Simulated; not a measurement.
Computed results, one entry a study.

```cif
data_zr2ir
_symmetry_space_group_name_H-M 'I4/mcm'
_symmetry_Int_Tables_number 140
_cell_length_a 6.4604
_cell_length_b 6.4604
_cell_length_c 5.6540
_cell_angle_alpha 90.000
_cell_angle_beta 90.000
_cell_angle_gamma 90.000
_cell_volume 235.98
loop_
_atom_site_label
_atom_site_type_symbol
_atom_site_symmetry_multiplicity
_atom_site_Wyckoff_symbol
_atom_site_fract_x
_atom_site_fract_y
_atom_site_fract_z
_atom_site_occupancy
Zr1 Zr 8 h 0.16938 0.66938 0.00000 1
Ir1 Ir 4 a 0.00000 0.00000 0.75000 1
_calc_subject 'Lattice dynamics of Zr2Ir (I4/mcm)'
_calc_method 'DFT PBEsol, scalar-relativistic, plane waves, PAW; PAW set soft_1'
_calc_program 'unnamed code'
_calc_settings_of_one_run 'cutoff 420 eV, 8×8×8 k-mesh, 4×4×4 q-mesh, Methfessel-Paxton occupations, smearing width 0.2 eV, PAW set soft 1'
_calc_cost '2 runs, 22 s in all on 1 × NVIDIA GB200 with 16 threads of Arm Neoverse V2, shared host (the runs of this entry)'
_calc_notes 'The program’s warnings: phonon interpolation lacks quadrupole term and vibrations at or below zero. With no gap, or one that is small against the smearing, the frequencies hang on the k mesh and the smearing, most of all near Kohn anomalies. Spin-orbit coupling is left out, which can matter for the heavy elements here. The PAW files were made for PBE and serve the other functionals too. These are harmonic frequencies at zero temperature: anharmonic shifts, linewidths and thermal expansion are left out.'
_calc_space_group_within_0p01_a 'I4/mcm'
_calc_volume_per_atom '19.7 Å³'
_calc_electronic_character 'no gap on this mesh'
_calc_highest_optical_mode_at_the_zone_centre_no_lo_to_term '210 cm⁻¹'
_calc_lowest_optical_zone_centre_mode '73.8 cm⁻¹'
_calc_lowest_mode_on_the_q_mesh_acoustic_modes_at_gamma_apart '-45.7 cm⁻¹'
_calc_highest_frequency_on_the_path_or_at_a_solved_wavevector '236 cm⁻¹'
_calc_imaginary_modes_on_the_4x4x4_q_mesh 'yes'
```

```cif
data_gesb2te4
_symmetry_space_group_name_H-M 'R-3m:H'
_symmetry_Int_Tables_number 166
_cell_length_a 4.2475
_cell_length_b 4.2475
_cell_length_c 38.7636
_cell_angle_alpha 90.000
_cell_angle_beta 90.000
_cell_angle_gamma 120.000
_cell_volume 605.66
loop_
_atom_site_label
_atom_site_type_symbol
_atom_site_symmetry_multiplicity
_atom_site_Wyckoff_symbol
_atom_site_fract_x
_atom_site_fract_y
_atom_site_fract_z
_atom_site_occupancy
Ge1 Ge 3 a 0.00000 0.00000 0.00000 1
Sb1 Sb 6 c 0.33333 0.66667 0.80827 1
Te1 Te 6 c 0.66667 0.33333 0.76296 1
Te2 Te 6 c 0.33333 0.66667 0.95852 1
_calc_subject 'GeSb2Te4 (R-3m): phonons and vibrational spectra'
_calc_method 'DFT PBEsol, scalar-relativistic, plane waves, PAW; PAW set soft_1'
_calc_program 'unnamed code'
_calc_settings_of_one_run 'cutoff 420 eV, 9×9×9 k-mesh, 3×3×3 q-mesh, Methfessel-Paxton occupations, smearing width 0.2 eV, PAW set soft 1'
_calc_cost '2 runs, 57 s in all on 1 × NVIDIA GB200 with 16 threads of Arm Neoverse V2, shared host (the runs of this entry)'
_calc_notes 'The program’s warnings: phonon interpolation lacks quadrupole term and vibrations at or below zero. With no gap, or one that is small against the smearing, the frequencies hang on the k mesh and the smearing, most of all near Kohn anomalies. A semilocal functional can close a gap that the real compound would have, so the metallic treatment may be an artefact of the level. Spin-orbit coupling is left out, which can matter for the heavy elements here. The PAW files were made for PBE and serve the other functionals too. These are harmonic frequencies at zero temperature: anharmonic shifts, linewidths and thermal expansion are left out.'
_calc_space_group_within_0p01_a 'R-3m'
_calc_volume_per_atom '28.8 Å³'
_calc_electronic_character 'no gap on this mesh'
_calc_highest_optical_mode_at_the_zone_centre_no_lo_to_term '156 cm⁻¹'
_calc_lowest_optical_zone_centre_mode '-20.4 cm⁻¹'
_calc_lowest_mode_on_the_q_mesh_acoustic_modes_at_gamma_apart '-20.4 cm⁻¹'
_calc_highest_frequency_on_the_path_or_at_a_solved_wavevector '158 cm⁻¹'
_calc_imaginary_modes_on_the_3x3x3_q_mesh 'yes'
```

```cif
data_bawo4
_symmetry_space_group_name_H-M 'I4_1/a:1'
_symmetry_Int_Tables_number 88
_cell_length_a 5.6060
_cell_length_b 5.6060
_cell_length_c 12.5508
_cell_angle_alpha 90.000
_cell_angle_beta 90.000
_cell_angle_gamma 90.000
_cell_volume 394.43
loop_
_atom_site_label
_atom_site_type_symbol
_atom_site_symmetry_multiplicity
_atom_site_Wyckoff_symbol
_atom_site_fract_x
_atom_site_fract_y
_atom_site_fract_z
_atom_site_occupancy
Ba1 Ba 4 b 0.50000 0.00000 0.25000 1
W1 W 4 a 0.00000 0.50000 0.25000 1
O1 O 16 f 0.62843 0.73114 0.42049 1
_calc_subject 'BaWO4 (I4_1/a): phonons and vibrational spectra'
_calc_method 'DFT PBEsol, scalar-relativistic, plane waves, PAW; PAW set soft_1'
_calc_program 'unnamed code'
_calc_settings_of_one_run 'cutoff 420 eV, 8×8×8 k-mesh, 2×2×2 q-mesh, fixed occupations, PAW set soft 1'
_calc_cost '2 runs, 1.9 min in all on 1 × NVIDIA GB200 with 16 threads of Arm Neoverse V2, shared host (the runs of this entry)'
_calc_notes 'The program’s warnings: phonon interpolation lacks quadrupole term. The program warns that the interpolation holds no quadrupole term, so branches close to Γ can be off in this crystal. Spin-orbit coupling is left out, which can matter for the heavy elements here. The PAW files were made for PBE and serve the other functionals too. These are harmonic frequencies at zero temperature: anharmonic shifts, linewidths and thermal expansion are left out.'
_calc_space_group_within_0p01_a 'I4_1/a'
_calc_volume_per_atom '16.4 Å³'
_calc_gap_on_the_k_mesh '4.71 eV'
_calc_highest_optical_mode_at_the_zone_centre_no_lo_to_term '919 cm⁻¹'
_calc_top_of_the_zone_centre_spectrum_with_the_field '919 cm⁻¹'
_calc_lowest_optical_zone_centre_mode '58.7 cm⁻¹'
_calc_mean_high_frequency_dielectric_constant '3.55'
_calc_mean_static_dielectric_constant '9.40'
_calc_largest_born_charge_third_of_the_trace '3.99 e'
_calc_lowest_mode_on_the_q_mesh_acoustic_modes_at_gamma_apart '42.5 cm⁻¹'
_calc_highest_frequency_on_the_path_or_at_a_solved_wavevector '923 cm⁻¹'
_calc_zero_point_energy_per_atom '62.1 meV'
_calc_heat_capacity_at_300_k '19.5 J/(mol atoms K)'
_calc_vibrational_entropy_at_300_k '26.5 J/(mol atoms K)'
_calc_debye_temperature_second_moment '819 K'
_calc_imaginary_modes_on_the_2x2x2_q_mesh 'none'
```

```cif
data_sraspt
_symmetry_space_group_name_H-M 'P6_3/mmc'
_symmetry_Int_Tables_number 194
_cell_length_a 4.2386
_cell_length_b 4.2386
_cell_length_c 8.9084
_cell_angle_alpha 90.000
_cell_angle_beta 90.000
_cell_angle_gamma 120.000
_cell_volume 138.61
loop_
_atom_site_label
_atom_site_type_symbol
_atom_site_symmetry_multiplicity
_atom_site_Wyckoff_symbol
_atom_site_fract_x
_atom_site_fract_y
_atom_site_fract_z
_atom_site_occupancy
Sr1 Sr 2 a 0.00000 0.00000 0.50000 1
As1 As 2 d 0.33333 0.66667 0.75000 1
Pt1 Pt 2 c 0.33333 0.66667 0.25000 1
_calc_subject 'SrAsPt (P6_3/mmc): from the cell to its phonons'
_calc_method 'DFT PBEsol, scalar-relativistic, plane waves, PAW; PAW set soft_1'
_calc_program 'unnamed code'
_calc_settings_of_one_run 'cutoff 420 eV, 9×9×4 k-mesh, 3×3×1 q-mesh, Methfessel-Paxton occupations, smearing width 0.2 eV, PAW set soft 1'
_calc_cost '2 runs, 10 s in all on 1 × NVIDIA GB200 with 16 threads of Arm Neoverse V2, shared host (the runs of this entry)'
_calc_notes 'The q mesh is too sparse to interpolate, so only the solved wavevectors are given. With no gap, or one that is small against the smearing, the frequencies hang on the k mesh and the smearing, most of all near Kohn anomalies. Spin-orbit coupling is left out, which can matter for the heavy elements here. The PAW files were made for PBE and serve the other functionals too. These are harmonic frequencies at zero temperature: anharmonic shifts, linewidths and thermal expansion are left out.'
_calc_space_group_within_0p01_a 'P6_3/mmc'
_calc_volume_per_atom '23.1 Å³'
_calc_electronic_character 'no gap on this mesh'
_calc_highest_optical_mode_at_the_zone_centre_no_lo_to_term '216 cm⁻¹'
_calc_lowest_optical_zone_centre_mode '52.0 cm⁻¹'
_calc_lowest_mode_on_the_q_mesh_acoustic_modes_at_gamma_apart '46.2 cm⁻¹'
_calc_imaginary_modes_on_the_3x3x1_q_mesh 'none'
```

```cif
data_zncu2snse4
_symmetry_space_group_name_H-M 'I-4'
_symmetry_Int_Tables_number 82
_cell_length_a 5.6586
_cell_length_b 5.6586
_cell_length_c 11.3151
_cell_angle_alpha 90.000
_cell_angle_beta 90.000
_cell_angle_gamma 90.000
_cell_volume 362.31
loop_
_atom_site_label
_atom_site_type_symbol
_atom_site_symmetry_multiplicity
_atom_site_Wyckoff_symbol
_atom_site_fract_x
_atom_site_fract_y
_atom_site_fract_z
_atom_site_occupancy
Zn1 Zn 2 c 0.00000 0.50000 0.25000 1
Cu1 Cu 2 d 0.50000 0.00000 0.25000 1
Cu2 Cu 2 a 0.00000 0.00000 0.00000 1
Sn1 Sn 2 b 0.50000 0.50000 0.00000 1
Se1 Se 8 g 0.27076 0.26073 0.36931 1
_calc_subject 'ZnCu2SnSe4 (I-4): from the cell to its phonons'
_calc_method 'DFT PBEsol, scalar-relativistic, plane waves, PAW; PAW set soft_1'
_calc_program 'unnamed code'
_calc_settings_of_one_run 'cutoff 420 eV, 12×12×12 k-mesh, 2×2×2 q-mesh, Methfessel-Paxton occupations, smearing width 0.2 eV, PAW set soft 1'
_calc_cost '2 runs, 11 min in all on 1 × NVIDIA GB200 with 16 threads of Arm Neoverse V2, shared host (the runs of this entry)'
_calc_notes 'In doubt: the program warns that the response may not be converged on this k-mesh (in some of the runs), which bears on dielectric and field responses. The program’s warnings: device shed, field response mesh resolution and phonon interpolation lacks quadrupole term. With no gap, or one that is small against the smearing, the frequencies hang on the k mesh and the smearing, most of all near Kohn anomalies. The program warns that the interpolation holds no quadrupole term, so branches close to Γ can be off in this crystal. In this run the field response is not settled by the k meshes in reach, so its dielectric tensor, Born charges and longitudinal modes are rough. A semilocal functional can close a gap that the real compound would have, so the metallic treatment may be an artefact of the level. Spin-orbit coupling is left out, which can matter for the heavy elements here. The PAW files were made for PBE and serve the other functionals too. These are harmonic frequencies at zero temperature: anharmonic shifts, linewidths and thermal expansion are left out.'
_calc_space_group_within_0p01_a 'I-4'
_calc_volume_per_atom '22.6 Å³'
_calc_electronic_character 'no gap on this mesh'
_calc_highest_optical_mode_at_the_zone_centre_no_lo_to_term '222 cm⁻¹'
_calc_lowest_optical_zone_centre_mode '58.6 cm⁻¹'
_calc_lowest_mode_on_the_q_mesh_acoustic_modes_at_gamma_apart '46.0 cm⁻¹'
_calc_highest_frequency_on_the_path_or_at_a_solved_wavevector '228 cm⁻¹'
_calc_imaginary_modes_on_the_2x2x2_q_mesh 'none'
```

[Logs are printed without paths, hosts, clocks, repeated set-up lines and the standing remarks that a program may print on its own settings, such as how far it seeks lower states.]

[Hosts, paths, dates, database ids (printed as entryN), source tags and the programs' standing remarks are cut or masked in the printed files.]
